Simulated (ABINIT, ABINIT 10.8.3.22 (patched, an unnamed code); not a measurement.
**A GW run on AlN (F-43m) in ABINIT, with inputs changed**

Aim: change inputs of a GW run on AlN (F-43m) and see what moves.

Main program and level: ABINIT 10.8.3.22 (patched build); PBE and many-body steps on it, plane waves.

### 1. The starting structure

Symmetry: F-43m, No. 216, cubic system. The conventional cell has a = 4.368 Å, b = 4.368 Å, c = 4.368 Å, α = 90.00°, β = 90.00°, γ = 90.00°. Nearest to Al lie 4 N at 1.89 Å. Nearest to N lie 4 Al at 1.89 Å. Farther neighbours and most contacts between anions are not listed.

As a file:

```cif
data_structure
_symmetry_space_group_name_H-M 'P 1'
_symmetry_Int_Tables_number 1
_cell_length_a 3.0886
_cell_length_b 3.0886
_cell_length_c 3.0886
_cell_angle_alpha 60.000
_cell_angle_beta 60.000
_cell_angle_gamma 60.000
_cell_volume 20.83
loop_
_atom_site_label
_atom_site_type_symbol
_atom_site_fract_x
_atom_site_fract_y
_atom_site_fract_z
_atom_site_occupancy
Al1 Al 0.00000 0.00000 0.00000 1
N2 N 0.75000 0.75000 0.75000 1
```

The cell and positions are those that the Materials Project relaxed with its own functionals (PBE, PBE+U or r2SCAN), kept fixed. This is not the form that AlN usually takes at ambient conditions.

### 2. Screening, 6×6×6 mesh, 29 bands, screening to 141.5 eV

This step: ABINIT 10.8.3.22 (patched build); RPA screening on PBE, plane waves, norm-conserving pseudopotentials.

The RPA dielectric matrix is built and inverted for each q.

File run.abi:

```
acell 3*1.0 Angstrom
rprim 
  -0.000000000000 2.183993559600 2.183993559600
  2.183993559600 -0.000000000000 2.183993559600
  2.183993559600 2.183993559600 -0.000000000000
ntypat 2
znucl 13 7
natom 2
typat 1 2
xred 
  0.000000000000 0.000000000000 0.000000000000
  0.750000000000 0.750000000000 0.750000000000
pp_dirpath "pseudos"
pseudos "Al.upf, N.upf"
ecut 36
ngkpt 6 6 6
nshiftk 1
shiftk 0 0 0
kptopt 1
chksymbreak 0
istwfk *1
occopt 1
irdwfk 1
optdriver 3
nband 29
ecuteps 5.2
inclvkb 2
awtr 1
symchi 1
indata_prefix "in"
outdata_prefix "out"
tmpdata_prefix "tmp"
```

Run with:

```console
$ abinit run.abi > log
```

Log:

```text
.Version 10.8.3.22 of ABINIT. v10.8.2 released Aug 2026.

 Symmetries : space group F-4 3 m (#216); Bravais cF (face-center cubic)
[... echo of the input left out ...]
== DATASET  1 ==================================================================
-   mpi_nproc: 1, omp_nthreads: -1 (-1 if OMP is not activated)

--- !DatasetInfo
iteration_state: {dtset: 1, }
dimensions: {natom: 2, nkpt: 16, mband: 29, nsppol: 1, nspinor: 1, nspden: 1, mpw: 1464, }
cutoff_energies: {ecut:  36.0, pawecutdg:  -1.0, }
electrons: {nelect:   8.00000000E+00, charge:   0.00000000E+00, occopt:   1.00000000E+00, tsmear:   1.00000000E-02, }

 SCREENING: Calculation of the susceptibility and dielectric matrices

 Based on a program developped by R.W. Godby, V. Olevano, G. Onida, and L. Reining.
 Incorporated in ABINIT by V. Olevano, G.-M. Rignanese, and M. Torrent.
.Using double precision arithmetic ; gwpc =  8

[... cell and pseudopotentials left out ...]
--------------------------------------------------------------------------------

 ==== K-mesh for the wavefunctions ====
 Number of points in the irreducible wedge :    16
[... list of points left out ...]
 Together with 24 symmetry operations and time-reversal symmetry
 yields   216 points in the full Brillouin Zone.

 ==== Q-mesh for the screening function ====
 Number of points in the irreducible wedge :    16
[... list of points left out ...]
 Together with 24 symmetry operations and time-reversal symmetry
 yields   216 points in the full Brillouin Zone.

 setmesh: FFT mesh size selected  =    24x   24x   24
          total number of points  =        13824

 vcoul_init : cutoff-mode = AUXILIARY_FUNCTION
 q-points for optical limit:   1
     1)      0.000010    0.000020    0.000030

- screening: taking advantage of time-reversal symmetry
- Maximum band index for partially occupied states nbvw = 4
- Remaining bands to be divided among processors   nbcw = 25
- Number of bands treated by each node ~25

 Number of electrons calculated from density =    8.0000; Expected =    8.0000
 average of density, n =  0.056900
 r_s =    1.6129
 omega_plasma =   23.0097 [eV]

 calculating chi0 at frequencies [eV] :
  1    0.000000E+00    0.000000E+00
  2    0.000000E+00    2.300966E+01

--------------------------------------------------------------------------------
  q-point number  1        q = ( 0.000000, 0.000000, 0.000000) [r.l.u.]
--------------------------------------------------------------------------------
[... chi0 elements left out ...]
 For q-point:  0.000010 0.000020 0.000030
  dielectric constant =   4.3687
  dielectric constant without local fields =   4.7931

  Average fulfillment of the sum rule on Im[epsilon] for q-point    1 :     55.30  [%]
[... wings left out ...]
  q-point number  2        q = ( 0.166667, 0.000000, 0.000000) [r.l.u.]
--------------------------------------------------------------------------------
[... chi0 elements left out ...]
  Average fulfillment of the sum rule on Im[epsilon] for q-point    2 :     82.16  [%]

 [... 14 further q-points ...]
```

Wall time 31 s (1 MPI rank of Intel Xeon Platinum 8259CL at 2.50GHz (Skylake/Cascade Lake), shared host); peak memory 0.18 GiB.

This step gave:

| Quantity | Value |
| --- | --- |
| ε∞ with local fields, on this mesh, along the program's q direction | 4.369 |
| the same without local fields | 4.793 |
| plasma frequency | 23.01 eV |
| plane waves in the screening matrix | 65 |

Local fields lower ε∞ by 9 %.

### 3. Base

The self-energy is evaluated for the states that the input lists, and the levels follow from it, in one-shot runs by the linearised quasiparticle equation.

This step: G0W0 on PBE, plane waves, norm-conserving pseudopotentials.

Changes to run.abi since step 2:

```diff
@@ -23,8 +23,17 @@
 irdwfk 1
-optdriver 3
+optdriver 4
 nband 29
+gwcalctyp 0
+ecutsigx 36
+symsigma 1
+nkptgw 2
+kptgw 
+  0.0000000000 0.0000000000 0.0000000000
+  0.5000000000 0.5000000000 0.0000000000
+bdgw 
+  2 8
+  3 6
 ecuteps 5.2
-inclvkb 2
-awtr 1
-symchi 1
+irdscr 1
+ppmodel 1
 indata_prefix "in"
```

Run with:

```console
$ abinit run.abi > log
```

Log:

```text
.Version 10.8.3.22 of ABINIT. v10.8.2 released Aug 2026.

 Symmetries : space group F-4 3 m (#216); Bravais cF (face-center cubic)
[... echo of the input left out ...]
== DATASET  1 ==================================================================
-   mpi_nproc: 1, omp_nthreads: -1 (-1 if OMP is not activated)

--- !DatasetInfo
iteration_state: {dtset: 1, }
dimensions: {natom: 2, nkpt: 16, mband: 29, nsppol: 1, nspinor: 1, nspden: 1, mpw: 1464, }
cutoff_energies: {ecut:  36.0, pawecutdg:  -1.0, }
electrons: {nelect:   8.00000000E+00, charge:   0.00000000E+00, occopt:   1.00000000E+00, tsmear:   1.00000000E-02, }

 SIGMA: Calculation of the GW corrections

 Based on a program developped by R.W. Godby, V. Olevano, G. Onida, and L. Reining.
 Incorporated in ABINIT by V. Olevano, G.-M. Rignanese, and M. Torrent.
.Using double precision arithmetic ; gwpc =  8

[... cell and pseudopotentials left out ...]
--------------------------------------------------------------------------------

 ==== K-mesh for the wavefunctions ====
 Number of points in the irreducible wedge :    16
[... list of points left out ...]
 Together with 24 symmetry operations and time-reversal symmetry
 yields   216 points in the full Brillouin Zone.

 ==== Q-mesh for screening function ====
 Number of points in the irreducible wedge :    16
[... list of points left out ...]
 Together with 24 symmetry operations and time-reversal symmetry
 yields   216 points in the full Brillouin Zone.

 vcoul_init : cutoff-mode = AUXILIARY_FUNCTION
 q-points for optical limit:   1
     1)      0.000010    0.000020    0.000030
 setmesh: FFT mesh size selected  =    32x   32x   32
          total number of points  =        32768

 Number of electrons calculated from density =    8.0000; Expected =    8.0000
 average of density, n =  0.056900
 r_s =    1.6129
 omega_plasma =   23.0097 [eV]

 === KS Band Gaps ===
  >>>> For spin  1
   Minimum direct gap =   4.1921 [eV], located at k-point      :   0.0000  0.0000  0.0000
   Fundamental gap    =   3.3248 [eV], Top of valence bands at :   0.0000  0.0000  0.0000
                                       Bottom of conduction at :   0.5000  0.5000  0.0000
 SIGMA fundamental parameters:
 PLASMON POLE MODEL  1
 number of plane-waves for SigmaX                 1459
 number of plane-waves for SigmaC and W             65
 number of plane-waves for wavefunctions          1459
 number of bands                                    29
 number of independent spin polarizations            1
 number of spinorial components                      1
 number of k-points in IBZ                          16
 number of q-points in IBZ                          16
 number of symmetry operations                      24
 number of k-points in BZ                          216
 number of q-points in BZ                          216
 number of frequencies for dSigma/dE                 9
 frequency step for dSigma/dE [eV]                0.25
 number of omega for Sigma on real axis              0
 max omega for Sigma on real axis  [eV]           0.00
 zcut for avoiding poles [eV]                     0.10

 EPSILON^-1 parameters (SCR file):
 dimension of the eps^-1 matrix on file             65
 dimension of the eps^-1 matrix used                65
 number of plane-waves for wavefunctions          1459
 number of bands                                    29
 number of q-points in IBZ                          16
 number of frequencies                               2
 number of real frequencies                          1
 number of imag frequencies                          1

 matrix elements of self-energy operator (all in [eV])

 Perturbative Calculation

--- !SelfEnergy_ee
iteration_state: {dtset: 1, }
kpoint     : [   0.000,    0.000,    0.000, ]
spin       : 1
KS_gap     :    4.192
QP_gap     :    5.440
Delta_QP_KS:    1.248
data: !SigmaeeData |
     Band     E0 <VxcDFT>   SigX SigC(E0)      Z dSigC/dE  Sig(E)    E-E0       E
        2   5.159 -16.959 -20.996   3.530   0.791  -0.264 -17.360  -0.400   4.758
        3   5.159 -16.959 -20.996   3.530   0.791  -0.264 -17.360  -0.400   4.758
        4   5.159 -16.959 -20.996   3.530   0.791  -0.264 -17.360  -0.400   4.758
        5   9.351 -12.531  -8.056  -3.441   0.820  -0.220 -11.683   0.848  10.199
        6  17.748  -9.892  -4.092  -4.673   0.816  -0.226  -8.972   0.920  18.668
        7  17.748  -9.892  -4.092  -4.673   0.816  -0.226  -8.972   0.920  18.668
        8  17.748  -9.892  -4.092  -4.673   0.816  -0.226  -8.972   0.920  18.668

--- !SelfEnergy_ee
iteration_state: {dtset: 1, }
kpoint     : [   0.500,    0.500,    0.000, ]
spin       : 1
KS_gap     :    5.100
QP_gap     :    6.411
Delta_QP_KS:    1.311
data: !SigmaeeData |
     Band     E0 <VxcDFT>   SigX SigC(E0)      Z dSigC/dE  Sig(E)    E-E0       E
        3   3.383 -15.432 -20.146   3.746   0.786  -0.271 -16.193  -0.761   2.622
        4   3.383 -15.432 -20.146   3.746   0.786  -0.271 -16.193  -0.761   2.622
        5   8.483  -9.206  -5.016  -3.532   0.837  -0.195  -8.656   0.550   9.033
        6  13.810  -9.461  -4.383  -4.062   0.839  -0.192  -8.608   0.852  14.663

== END DATASET(S) ==============================================================
================================================================================

 -outvars: echo values of variables after computation  --------
           etotal      0.0000000000E+00
            nband          29
             nkpt          16
          spgroup         216
 [... the other variables as echoed above ...]

 Calculation completed.
```

Elapsed: 5.6 s, on 1 MPI rank; peak memory 0.18 GiB.

This step gave:

| Quantity | Value |
| --- | --- |
| G0W0 gap on the points computed | 4.275 eV |
| starting gap on the mesh | 3.325 eV |
| k of the valence top | 0, 0, 0 |
| k of the conduction bottom | 0.5, 0.5, 0 |
| Z at the valence top | 0.791 |
| Z at the conduction bottom | 0.837 |
| least direct G0W0 gap on the computed points | 5.441 eV |

The gap on the mesh goes from 3.32 eV to 4.27 eV, a correction of +0.95 eV.

[end of part 1 of 2]

[Paths, hosts, dates, memory and timing lines, banners, echoed tables and standing remarks are left out of the program output.]

[Logs are printed without paths, hosts, clocks, repeated set-up lines and the standing remarks that a program may print on its own settings, such as how far it seeks lower states.]

[Runs of the session that timed out or met a known fault of the program may be left out.]

[Hosts, paths, dates, database ids (printed as entryN), source tags and the programs' standing remarks are cut or masked in the printed files.]

[G0W0 gaps are taken among the corrected bands and points alone; a level outside them can change the order at an edge.]

[Where the unnamed code stands beside ABINIT at settings called matched, ABINIT's density can come from a denser mesh and the files from another edition; pairs whose starting gaps differed by over 0.03 eV were left out, so agreement reads better than it is.]
